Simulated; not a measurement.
**From PBE to G0W0: Te2Mo (2H monolayer)**

Wanted: the fundamental gap of Te2Mo (2H monolayer) with a many-body correction, and what it costs.

Calculated with an electronic-structure code; PBE, then G0W0 on it, plane waves, PAW.

**The experiments to reproduce.**

- Gap 1.352 ± 0.003 eV: free-particle direct gap at K; magneto-absorption of Rydberg excitons; 4 K; monolayer (exfoliated monolayer encapsulated in hBN; kappa assumed 4.4) (“Revealing exciton masses and dielectric properties of monolayer semiconductors with high magnetic fields”, 2019, pmc:6744484).

- Gap 1.175 eV: optical gap, A:1s exciton energy at zero field; optical transmission; 4 K; monolayer (exfoliated monolayer encapsulated in hBN) (“Revealing exciton masses and dielectric properties of monolayer semiconductors with high magnetic fields”, 2019, pmc:6744484).

- Gap 1.9 eV: quasiparticle gap from dI/dV spectrum; scanning tunneling spectroscopy; 9 K; monolayer (MBE-grown monolayer on HOPG, 1H domain) on HOPG (“Electronic Janus lattice and kagome-like bands in coloring-triangular MoTe2 monolayers”, 2023, pmc:10562484).

- Gap 1.1 eV: direct optical gap (A exciton) from PL; photoluminescence; 300 K; monolayer (exfoliated monolayer on 90 nm SiO2/Si) on SiO2/Si (“Direct versus indirect band gap emission and exciton-exciton annihilation in atomically thin molybdenum ditelluride (MoTe2)”, 2016, arxiv:1602.03071).

### Step 1. The structure

The cell holds 3 atoms: 1 Mo and 2 Te. Its edges and angles: a = 3.961 Å, b = 3.961 Å, c = 34.900 Å, α = 90.0°, β = 90.0°, γ = 120.0°. Vacuum lies along c.

The start is a generated structure, not a measured one. Spin-orbit coupling is left out unless a step names it. The default PAW set here is soft_1. Its files were made with PBE. The Coulomb interaction is cut off across the vacuum.

### Step 2. Relaxing the structure

A relaxation at this level of theory: leftover forces would pass straight into the levels.

This step: DFT, PBE, plane waves, PAW.

Input file input.yaml:

```yaml
crystal:
  lattice:
    - [3.96064994, 0.0, 0.0]
    - [-1.98032497, 3.4300234635, 0.0]
    - [0.0, 0.0, 34.9]
  atoms:
    - { symbol: Mo, position: [0.3333333333, 0.6666666667, 0.5] }
    - { symbol: Te, position: [0.6666666667, 0.3333333333, 0.5554024539] }
    - { symbol: Te, position: [0.6666666667, 0.3333333333, 0.4445975461] }
  periodic: [true, true, false]
kpoints:
  mp_grid: { grid: [6, 6, 1] }
hamiltonian:
  xc: pbe
  pseudopotentials: { kind: paw, paw: { folder: "./paw" } }
scf:
  occupations: { method: fermi_dirac, width: 0.02 }
relax:
  f_tol: 0.01
  max_steps: 100
  cell: {}
```

Launch:

```sh
$ dft run input.yaml --threads 3 --pin off --max-ram 92160MiB --backend cuda --events-out ev --progress --plain --runs-dir out --devices 1 --max-vram 13GiB
```

Numbers of over 12 decimals in the logs are rounded to 6 here.

What it wrote:

```text
GPUs: using 1 of 1 available (devices: 1).
Engine: dft, x86_64-unknown-linux-gnu
Pseudopotentials: kind: paw
Pseudopotential: Mo, paw, valence charge 14, recommended cutoff 420 eV (normal), <dir>
Pseudopotential: Te, paw, valence charge 16, recommended cutoff 420 eV (normal), <dir>
Functional definition: PBE
  parameter kappa = 0.804
  parameter beta = 0.066725
  exchange = pbe_x(kappa = kappa, mu = beta*pi^2/3)
  correlation = pbe_c(beta = beta)
device memory: the entry about to start is reckoned to put 3.7 GiB on a device that reports 56.4 GiB free (of which the cap on the GPU budget leaves the run 13.0 GiB)
GPU FFT provider: cuFFT
GPU libraries: cuBLAS 13.8.2, cuFFT 12.4.0, cuSOLVER 12.3.4
Crystal: 3 atoms, lattice volume = 474.121 Å³
Basis set: ecut = 420 eV, 9357 PW (Γ), exchange–correlation on 54×54×480 points (8 copies of the dense FFT grid, shifted against one another)
Bands: 28, of which v1, the nominal top of the filled ones, is band 23 counted from 1 (22 counted from 0)
Symmetry: 12 space group operations
Space group: P-6m2 (ITA 187), of the structure as read, at distance tolerance 7.8e-5 Å
k-points: 7 of 36 (time reversal used)
Non-local potential: Mo, projectors of the file, l = 0: 3, l = 1: 2, l = 2: 2, l = 3: 1
Non-local potential: Te, projectors of the file, l = 0: 2, l = 1: 2, l = 2: 2, l = 3: 1
PAW form: soft (Blöchl's): semilocal exchange-correlation on the pseudo side does not see the compensation charge
PAW one-centre angular grid: Mo, 590 points (default); XC on 64 Gauss nodes
PAW one-centre angular grid: Te, 590 points (default); XC on 64 Gauss nodes
Initial density: superposition of atomic densities (neutral atoms: chi_scale 0, normalization atom)
Initial wavefunctions: pseudopotential atomic-orbital guess
GPU buffer pool allocated for 174960 grid points (all kernels)
GPU transforms: local potential and band sums: pruned to the plane-wave sphere, on 25×27×240
Functional: x = pbe(κ = 0.804, μ = 0.219515), c = pbe(β = 0.066725)
SCF iter   1: F=—  HF=-18916.764646 eV  |F-HF|=—  |Δ(HF+E_count)|=         —  Δρ=2.79e-2  dr2=7.70e0  ethr=3.10e-3  ⟨swp⟩=13.4  Hψ=1259  notcnv=0
preconditioner: auto → Resta (q_TF=auto, 1.849 Å⁻¹)  ε∞=2.3  [insulator: Δε(μ)=0.678 eV  Ē_g=6.430 eV  σ=0.020 eV  W_gap=1.00  n_scr=38 (ndim 8)  ℏωp=7.2 eV  f_vac=0.764  D(μ)=0.00/eV (n_scr^D=0)  ε∞_Penn≈2.3  vacuum switching on, ρ_ref=3.0e-3 e/Å³]
SCF iter   2: F=—  HF=-18919.123895 eV  |F-HF|=—  |Δ(HF+E_count)|=    2.36e0  Δρ=5.75e-2  dr2=5.55e1  ethr=3.10e-3  ⟨swp⟩=4.6  Hψ=575  notcnv=0  defer=6  recentre
preconditioner: auto → LDOS  [metal: Δε(μ)=0.036 eV  Ē_g=5.701 eV  σ=0.020 eV  W_gap=0.42  n_scr=38 (ndim 8)  ℏωp=7.2 eV  f_vac=0.766  D(μ)=10.61/eV (n_scr^D=76)  β→1.0]
SCF iter   3: F=—  HF=-18915.924901 eV  |F-HF|=—  |Δ(HF+E_count)|=    3.20e0  Δρ=1.56e-2  dr2=2.23e0  ethr=3.10e-3  ⟨swp⟩=4.1  Hψ=540  notcnv=0  defer=4
SCF iter   4: F=—  HF=-18915.612534 eV  |F-HF|=—  |Δ(HF+E_count)|=   3.12e-1  Δρ=2.73e-3  dr2=1.54e-1  ethr=3.10e-3  ⟨swp⟩=3.3  Hψ=382  notcnv=0  defer=6
SCF iter   5: F=—  HF=-18915.596608 eV  |F-HF|=—  |Δ(HF+E_count)|=   1.59e-2  Δρ=1.92e-3  dr2=5.09e-2  ethr=3.35e-4  ⟨swp⟩=2.9  Hψ=287  notcnv=0  defer=6
SCF iter   6: F=—  HF=-18915.592263 eV  |F-HF|=—  |Δ(HF+E_count)|=   4.35e-3  Δρ=4.39e-4  dr2=1.85e-3  ethr=1.11e-4  ⟨swp⟩=2.7  Hψ=266  notcnv=0  defer=6
SCF iter   7: F=—  HF=-18915.592360 eV  |F-HF|=—  |Δ(HF+E_count)|=   9.71e-5  Δρ=9.11e-5  dr2=6.54e-5  ethr=4.01e-6  ⟨swp⟩=2.7  Hψ=325  notcnv=0  defer=6
SCF iter   8: F=—  HF=-18915.592385 eV  |F-HF|=—  |Δ(HF+E_count)|=   2.53e-5  Δρ=2.44e-5  dr2=4.37e-6  ethr=1.42e-7  ⟨swp⟩=3.6  Hψ=398  notcnv=0  defer=6
SCF iter   9: F=—  HF=-18915.592385 eV  |F-HF|=—  |Δ(HF+E_count)|=   4.51e-7  Δρ=7.15e-6  dr2=6.92e-7  ethr=9.51e-9  ⟨swp⟩=3.0  Hψ=380  notcnv=0  defer=6
SCF iter  10: F=-18915.592385 eV  HF=-18915.592385 eV  |F-HF|=5.71e-8  |Δ(HF+E_count)|=   1.43e-8  Δρ=2.13e-6  dr2=7.06e-8  ethr=2.17e-10  ⟨swp⟩=5.3  Hψ=931  notcnv=0
SCF 1 converged in 10 iterations: F = -18915.592385 eV  dr2 = 7.06e-8
  greatest PAW one-centre occupation: 0.999 electrons in one spin orbital (limit 2), on the Mo atom at site 0 (counted from 0), in its partial waves of l = 0
relax step   1: F+E_penalty+E_count = -18915.59238482 eV  Δ(F+E_penalty+E_count) = +0.000e0 eV  max|allowed force component| = 2.232e0 eV/Å  Δτ_max = 0.0000 Å  P = -9.894 N/m  Ω = 474.121 Å³  fix = [c, alpha, beta]  reactions: c -0.000 N/m  (10 SCF iters, dr2 threshold 1.00e-7 eV, accepted)
[...]
relax step   2: F+E_penalty+E_count = -18916.35330874 eV  Δ(F+E_penalty+E_count) = -7.609e-1 eV  max|allowed force component| = 5.152e-1 eV/Å  Δτ_max = 0.1927 Å  P = -7.677 N/m  Ω = 461.893 Å³  energy of the carried Pulay correction = +3.150e-4 eV  fix = [c, alpha, beta]  reactions: c -0.000 N/m  (8 SCF iters, dr2 threshold 3.00e-7 eV, accepted)
[...]
relax step   3: F+E_penalty+E_count = -18916.79612121 eV  Δ(F+E_penalty+E_count) = -4.428e-1 eV  max|allowed force component| = 6.035e-1 eV/Å  Δτ_max = 0.0317 Å  P = -2.976 N/m  Ω = 417.697 Å³  energy of the carried Pulay correction = +1.580e-3 eV  fix = [c, alpha, beta]  reactions: c -0.000 N/m  (7 SCF iters, dr2 threshold 3.00e-7 eV, accepted)
[...]
relax step   4: F+E_penalty+E_count = -18916.95165345 eV  Δ(F+E_penalty+E_count) = -1.555e-1 eV  max|allowed force component| = 3.361e-2 eV/Å  Δτ_max = 0.1080 Å  P = +0.992 N/m  Ω = 375.340 Å³  energy of the carried Pulay correction = +3.022e-3 eV  fix = [c, alpha, beta]  reactions: c +0.000 N/m  (7 SCF iters, dr2 threshold 3.00e-7 eV, accepted)
[...]
relax step   5: F+E_penalty+E_count = -18916.95664044 eV  Δ(F+E_penalty+E_count) = -4.987e-3 eV  max|allowed force component| = 3.583e-2 eV/Å  Δτ_max = 0.0081 Å  P = -0.210 N/m  Ω = 383.035 Å³  energy of the carried Pulay correction = +2.740e-3 eV  fix = [c, alpha, beta]  reactions: c -0.000 N/m  (6 SCF iters, dr2 threshold 3.00e-7 eV, accepted)
[...]
relax step   6: F+E_penalty+E_count = -18916.95690691 eV  Δ(F+E_penalty+E_count) = -2.665e-4 eV  max|allowed force component| = 4.431e-3 eV/Å  Δτ_max = 0.0013 Å  P = +0.003 N/m  Ω = 382.017 Å³  energy of the carried Pulay correction = +2.777e-3 eV  fix = [c, alpha, beta]  reactions: c +0.000 N/m  (5 SCF iters, dr2 threshold 8.02e-8 eV, accepted)
[...]
relax step   7: F+E_penalty+E_count = -18916.95467742 eV  Δ(F+E_penalty+E_count) = +2.229e-3 eV  max|allowed force component| = 5.192e-3 eV/Å  Δτ_max = 0.0000 Å  P = -0.010 N/m  Ω = 382.017 Å³  fix = [c, alpha, beta]  reactions: c -0.000 N/m  stress off target by 9.67e-3 N/m on what of the cell is left free  SCF on the basis re-selected at this cell (its energy is not comparable with the rows above)  (8 SCF iters)
basis re-selected at this cell: Δ(F+E_penalty+E_count) = +2.229e-3 eV, ΔP = -0.012 N/m vs the last step (what re-selecting the basis moved, of the pressure what is left beyond the Pulay correction that the steps carried, after the strain that the cell walked since its last selection, with what the two solves' SCF thresholds leave and, on support functions, any second-order correction that the steps lacked; it is no measure of the basis error at this ecutwfc). The dense FFT grid was sized anew with the basis: this SCF ran on 24×24×240 points, the steps before it on 27×27×240, so part of this shift can come from that change (see relax.cell in the input reference). [rest of the remark cut]
SCF converged after 8 iterations
Free energy (F): -18916.954677 eV
Harris-Foulkes:  -18916.954677 eV  (|F-HF|=2.18e-11)
Internal energy: -18916.954677 eV  (E = F + TS)
E sigma→0 (E₀):  -18916.954677 eV
Fermi energy:    -4.330789 eV
--- Per-component energies (eV) ---
  E_band       = -1360.267624
  E_kinetic    = 766.196959
  E_local      = -124528.416446  (includes V_loc(G=0)·N_el)
  E_nonlocal   = 282.394983
  E_hartree    = 61748.183129
  E_xc         = -420.260135
  E_vxc        = -422.434781  (∫ρ·V_xc dr)
  E_paw        = -12556.118166  (= ΣΔE_a)
  E_vpaw       = -954.374736  (= ΣTr[D̂ρ^β])
  E_aug_tail   = 0.000227  (compensation charges beyond the density's cutoff)
  E_ewald      = 55791.064772
  E_smearing   = -0.000000  (= −TS)
  E_closure    = -0.000000  (closes the sum)
  Σ components = -18916.954677   (vs F -18916.954677, Δ=0.00e0)
--- Forces (eV/Å), atoms counted from 1 ---
  atom   1  Mo    -0.00000000    -0.00000000     0.00000000
  atom   2  Te     0.00000000     0.00000000     0.00519244
  atom   3  Te     0.00000000     0.00000000    -0.00519244
  max |Σ_I F_I| component: 1.85e-17 eV/Å
--- 2D stress c σ (N/m, compression-positive) ---
       -0.009672       0.000000       0.000000
        0.000000      -0.009672       0.000000
        0.000000       0.000000       0.000000
  P = ½ c Tr σ = -0.0097 N/m
--- Band table (eV; the first three rows and the last of 7) ---
  k-point 0: bands = [... 19 lower, -6.5065, -5.7414, -5.7414, -5.3201, -1.8288 (-1.8288°), -1.8288 (-1.8288°), -1.5578, -1.5578, ... 1 higher]
  k-point 1: bands = [... 19 lower, -6.2119, -6.1746, -5.6895, -5.4117, -2.9211, -2.7116, -2.2269, -1.5689, ... 1 higher]
  k-point 2: bands = [... 19 lower, -6.8528, -6.3079, -5.8112, -5.5521, -3.3991, -3.1471, -2.2450, -1.2978, ... 1 higher]
  k-point 6: bands = [... 19 lower, -7.7805, -7.7752, -6.5922, -4.8686, -3.7930, -2.9893, -2.3712, -0.8666, ... 1 higher]
  ° read free of the cell's end (the report's vacuum.weakly_bound_levels)
--- Relaxed structure (6 steps of the walk, 6 accepted, 1 SCFs on fresh bases) ---
  F+E_penalty+E_count = -18916.95467742 eV   max|allowed force component| = 5.192e-3 eV/Å   (the final SCF, on the basis selected at the relaxed cell)
  cell:  # Å, volume = 382.0172 Å³
    - [3.555195, 0, 0.0]
    - [-1.777597, 3.078889, 0.0]
    - [0.0, 0.0, 34.9]
  atoms:
    - { symbol: Mo, position: [0.333333, 0.666667, 0.500000] }
    - { symbol: Te, position: [0.666667, 0.333333, 0.551798] }
    - { symbol: Te, position: [0.666667, 0.333333, 0.448202] }
```

Run time: 27 s. Hardware: 1 × NVIDIA H100 80GB HBM3 (shared by 6 runs) with 3 threads of AMD EPYC 7R13 (Zen 3), shared host; peak memory 1.1 GiB.

Relaxation path:

| step | energy less that of the first step (eV) | largest force component (eV/Å) | volume (Å³) |
| --- | --- | --- | --- |
| 1 | 0.0000 | 2.2320 | 474.12 |
| 2 | -0.7609 | 0.5152 | 461.89 |
| 3 | -1.2037 | 0.6035 | 417.70 |
| 4 | -1.3593 | 0.0336 | 375.34 |
| 5 | -1.3643 | 0.0358 | 383.04 |
| 6 | -1.3645 | 0.0044 | 382.02 |
| 7* | -1.3623 | 0.0052 | 382.02 |

Relaxation steps marked * repeat the geometry before them on a plane-wave basis chosen anew for their cell, so energy and pressure can jump there.

The run keeps the 12 symmetry operations that it works with, so distortions that break them were not tested.

| cell as run | before | after | change |
| --- | --- | --- | --- |
| a (Å) | 3.961 | 3.555 | -10.2 % |
| b (Å) | 3.961 | 3.555 | -10.2 % |

The atoms that moved most (Å, along periodic axes as changes of fractional coordinates times the final cell, across vacuum about the mean position):

| atom | dx | dy | dz | length |
| --- | --- | --- | --- | --- |
| Te2 | 0.000 | 0.000 | -0.126 | 0.126 |
| Te3 | 0.000 | 0.000 | 0.126 | 0.126 |

Final coordinates:

```cif
data_structure
_symmetry_space_group_name_H-M 'P 1'
_symmetry_Int_Tables_number 1
_cell_length_a 3.5552
_cell_length_b 3.5552
_cell_length_c 34.9000
_cell_angle_alpha 90.000
_cell_angle_beta 90.000
_cell_angle_gamma 120.000
_cell_volume 382.02
loop_
_atom_site_label
_atom_site_type_symbol
_atom_site_fract_x
_atom_site_fract_y
_atom_site_fract_z
_atom_site_occupancy
Mo1 Mo 0.33333 0.66667 0.50000 1
Te2 Te 0.66667 0.33333 0.55180 1
Te3 Te 0.66667 0.33333 0.44820 1
```

### Step 3. Bands along the symmetry lines

The cheap functional maps the bands first; the places of the edges decide which points the dearer methods must see.

The cell differs from the one that the last finished run ended in (c 34.900 → 30.400 Å).

Input file input.yaml:

```yaml
crystal:
  lattice:
    - [3.5551949043, 0.0, 0.0]
    - [-1.7775974521, 3.0788891025, 0.0]
    - [0.0, 0.0, 30.4]
  atoms:
    - { symbol: Mo, position: [0.3333333333, 0.6666666667, 0.5] }
    - { symbol: Te, position: [0.6666666667, 0.3333333333, 0.5594649961] }
    - { symbol: Te, position: [0.6666666667, 0.3333333333, 0.4405350039] }
  periodic: [true, true, false]
kpoints:
  mp_grid: { grid: [6, 6, 1] }
  band_path:
    path:
      - [0, 0, 0]
      - [0.5, 0, 0]
      - [0.3333333333333, 0.3333333333333, 0]
      - [0, 0, 0]
    npoints: 10
hamiltonian:
  xc: pbe
  pseudopotentials: { kind: paw, paw: { folder: "./paw" } }
scf:
  occupations: { method: fermi_dirac, width: 0.02 }
  n_extra_bands: 5
output:
  eigenvalues: true
  forces: true
  stress: true
  write_density: true
  write_potential: true
  elf: true
  volumetric_format: npy
```

What it wrote:

```text
[...]
GPUs: using 1 of 1 available (devices: 1).
[...]
GPU FFT provider: cuFFT
GPU libraries: cuBLAS 13.8.2, cuFFT 12.4.0, cuSOLVER 12.3.4
Crystal: 3 atoms, lattice volume = 332.760 Å³
Basis set: ecut = 420 eV, 6407 PW (Γ), exchange–correlation on 48×48×432 points (8 copies of the dense FFT grid, shifted against one another)
Bands: 28, of which v1, the nominal top of the filled ones, is band 23 counted from 1 (22 counted from 0)
Symmetry: 12 space group operations
[...]
k-points: 7 of 36 (time reversal used)
[...]
GPU buffer pool allocated for 124416 grid points (all kernels)
[...]
SCF iter   1: F=—  HF=-18917.621693 eV  |F-HF|=—  |Δ(HF+E_count)|=         —  Δρ=2.40e-2  dr2=2.66e0  ethr=3.10e-3  ⟨swp⟩=18.3  Hψ=1592  notcnv=0
[...]
SCF iter   9: F=-18916.954676 eV  HF=-18916.954676 eV  |F-HF|=5.33e-9  |Δ(HF+E_count)|=   6.31e-8  Δρ=1.69e-6  dr2=1.27e-8  ethr=2.17e-10  ⟨swp⟩=26.0  Hψ=2358  notcnv=0
SCF 1 converged in 9 iterations: F = -18916.954676 eV  dr2 = 1.27e-8
[...]
NSCF: frozen V_eff on 31 k-points
SCF converged after 9 iterations
Free energy (F): -18916.954676 eV
[...]
Internal energy: -18916.954676 eV  (E = F + TS)
E sigma→0 (E₀):  -18916.954676 eV
Fermi energy:    -4.330927 eV
[...]
--- Forces (eV/Å), atoms counted from 1 ---
  atom   1  Mo     0.00000000     0.00000000     0.00000000
  atom   2  Te    -0.00000000    -0.00000000     0.00523506
  atom   3  Te     0.00000000    -0.00000000    -0.00523506
  max |Σ_I F_I| component: 1.85e-17 eV/Å
--- 2D stress c σ (N/m, compression-positive) ---
       -0.009572       0.000000       0.000000
       -0.000000      -0.009572      -0.000000
        0.000000       0.000000       0.000000
  P = ½ c Tr σ = -0.0096 N/m
--- Band table (eV; the first three rows and the last of 7) ---
  k-point 0: bands = [... 19 lower, -6.5067, -5.7415, -5.7415, -5.3202, -1.8290 (-1.8290°), -1.8290 (-1.8290°), -1.5580, -1.5580, ... 1 higher]
  k-point 1: bands = [... 19 lower, -6.2120, -6.1748, -5.6897, -5.4119, -2.9213, -2.7118, -2.2270, -1.5691, ... 1 higher]
  k-point 2: bands = [... 19 lower, -6.8530, -6.3080, -5.8113, -5.5523, -3.3993, -3.1472, -2.2452, -1.2979, ... 1 higher]
  k-point 6: bands = [... 19 lower, -7.7806, -7.7754, -6.5923, -4.8687, -3.7932, -2.9894, -2.3713, -0.8667, ... 1 higher]
  ° read free of the cell's end (the report's vacuum.weakly_bound_levels)
```

The job ended after 21 s (1 × NVIDIA H100 80GB HBM3 (shared by 6 runs) with 3 threads; peak memory 1 GiB; 5.8 s of CPU time).

Numbers from this step:

```
filled bands                    : 23
gap                             : 1.076 eV
valence top at                  : K
conduction bottom at            : K
least direct gap                : 1.076 eV
cell height                     : 30.40 Å
thickness between outer atoms   : 3.615 Å
ionisation potential (top face) : 4.869 eV
electron affinity (top face)    : 3.793 eV
```

The gap is direct, at (0.333, 0.333, 0.000).

The electronic bands at the labelled points (eV, zero at the top of the highest nominally filled band):

| point | band 20 | band 21 | band 22 | band 23 | band 24 | band 25 | band 26 | band 27 |
| --- | --- | --- | --- | --- | --- | --- | --- | --- |
| Γ | -1.64 | -0.87 | -0.87 | -0.45 | 3.04 | 3.04 | 3.31 | 3.31 |
| halfway | -1.67 | -1.15 | -1.03 | -0.77 | 1.50 | 2.13 | 2.20 | 3.47 |
| M | -2.27 | -1.62 | -0.73 | -0.32 | 1.39 | 1.72 | 3.26 | 3.63 |
| halfway | -2.65 | -2.09 | -1.61 | -0.19 | 1.36 | 1.99 | 2.42 | 3.63 |
| K | -2.91 | -2.91 | -1.72 | 0.00 | 1.08 | 1.88 | 2.50 | 4.00 |
| halfway | -2.44 | -1.47 | -0.82 | -0.57 | 1.31 | 1.81 | 1.95 | 3.41 |
| Γ | -1.64 | -0.87 | -0.87 | -0.45 | 3.04 | 3.04 | 3.31 | 3.31 |

Valence density in the ca plane at fractional y = 0.333, with atoms of Te within 0.2 Å of it. It is the smooth field of the valence electrons, not physical close to the nuclei.

Values in e/Å³, 5 rows by 16 columns, each cell a mean:
```
 0  0  0  0  0  0  1  2  0  0  2  1  0  0  0  0
 0  0  0  0  0  0  3 11  0  0  8  5  0  0  0  0
 0  0  0  0  0  0  1  3  0  0  2  1  0  0  0  0
 0  0  0  0  0  0  0  0  0  0  0  0  0  0  0  0
 0  0  0  0  0  0  0  0  0  0  0  0  0  0  0  0
```
Columns run along c (16.0 Å, from fractional 0.21 to 0.73 of the cell), rows up along a (3.6 Å). Atoms in or near the plane, at fractional coordinates: Te at (0.56, 0.67), Te at (0.44, 0.67).

Electrostatic potential energy in the ca plane at fractional y = 0.333, with atoms of Te within 0.2 Å of it. With pseudopotentials it is smooth inside the atoms' cores, unlike the true potential.

Ten even steps from '0' (-36 eV) to '9' (0 eV), each cell a mean:
```
99999999999999999742147888874114799999999999
99999999999999998403304888840330489999999999
99999999999999998229931799713993289999999999
99999999999999998317812799721881289999999999
99999999999999998610016888861001689999999999
99999999999999999875578877887557899999999999
99999999999999999998888766788889999999999999
99999999999999999999998755789999999999999999
99999999999999999988788777788778999999999999
```
Columns run along c (16.0 Å, from fractional 0.21 to 0.73 of the cell; values clipped at the 3rd and 97th percentile), rows up along a (3.6 Å). Atoms in or near the plane, at fractional coordinates: Te at (0.56, 0.67), Te at (0.44, 0.67).

(Continued in part 2 of 2.)

[Paths, hosts, dates, memory and timing lines, banners, echoed tables and standing remarks are left out of the program output.]

[Logs are printed without paths, hosts, clocks, repeated set-up lines and the standing remarks that a program may print on its own settings, such as how far it seeks lower states.]

[Runs of the session that timed out or met a known fault of the program may be left out.]

[Cells called generated may have been cut or substituted from an entry of the Crystallography Open Database or the Materials Project.]

[Hosts, paths, dates, database ids (printed as entryN), source tags and the programs' standing remarks are cut or masked in the printed files.]
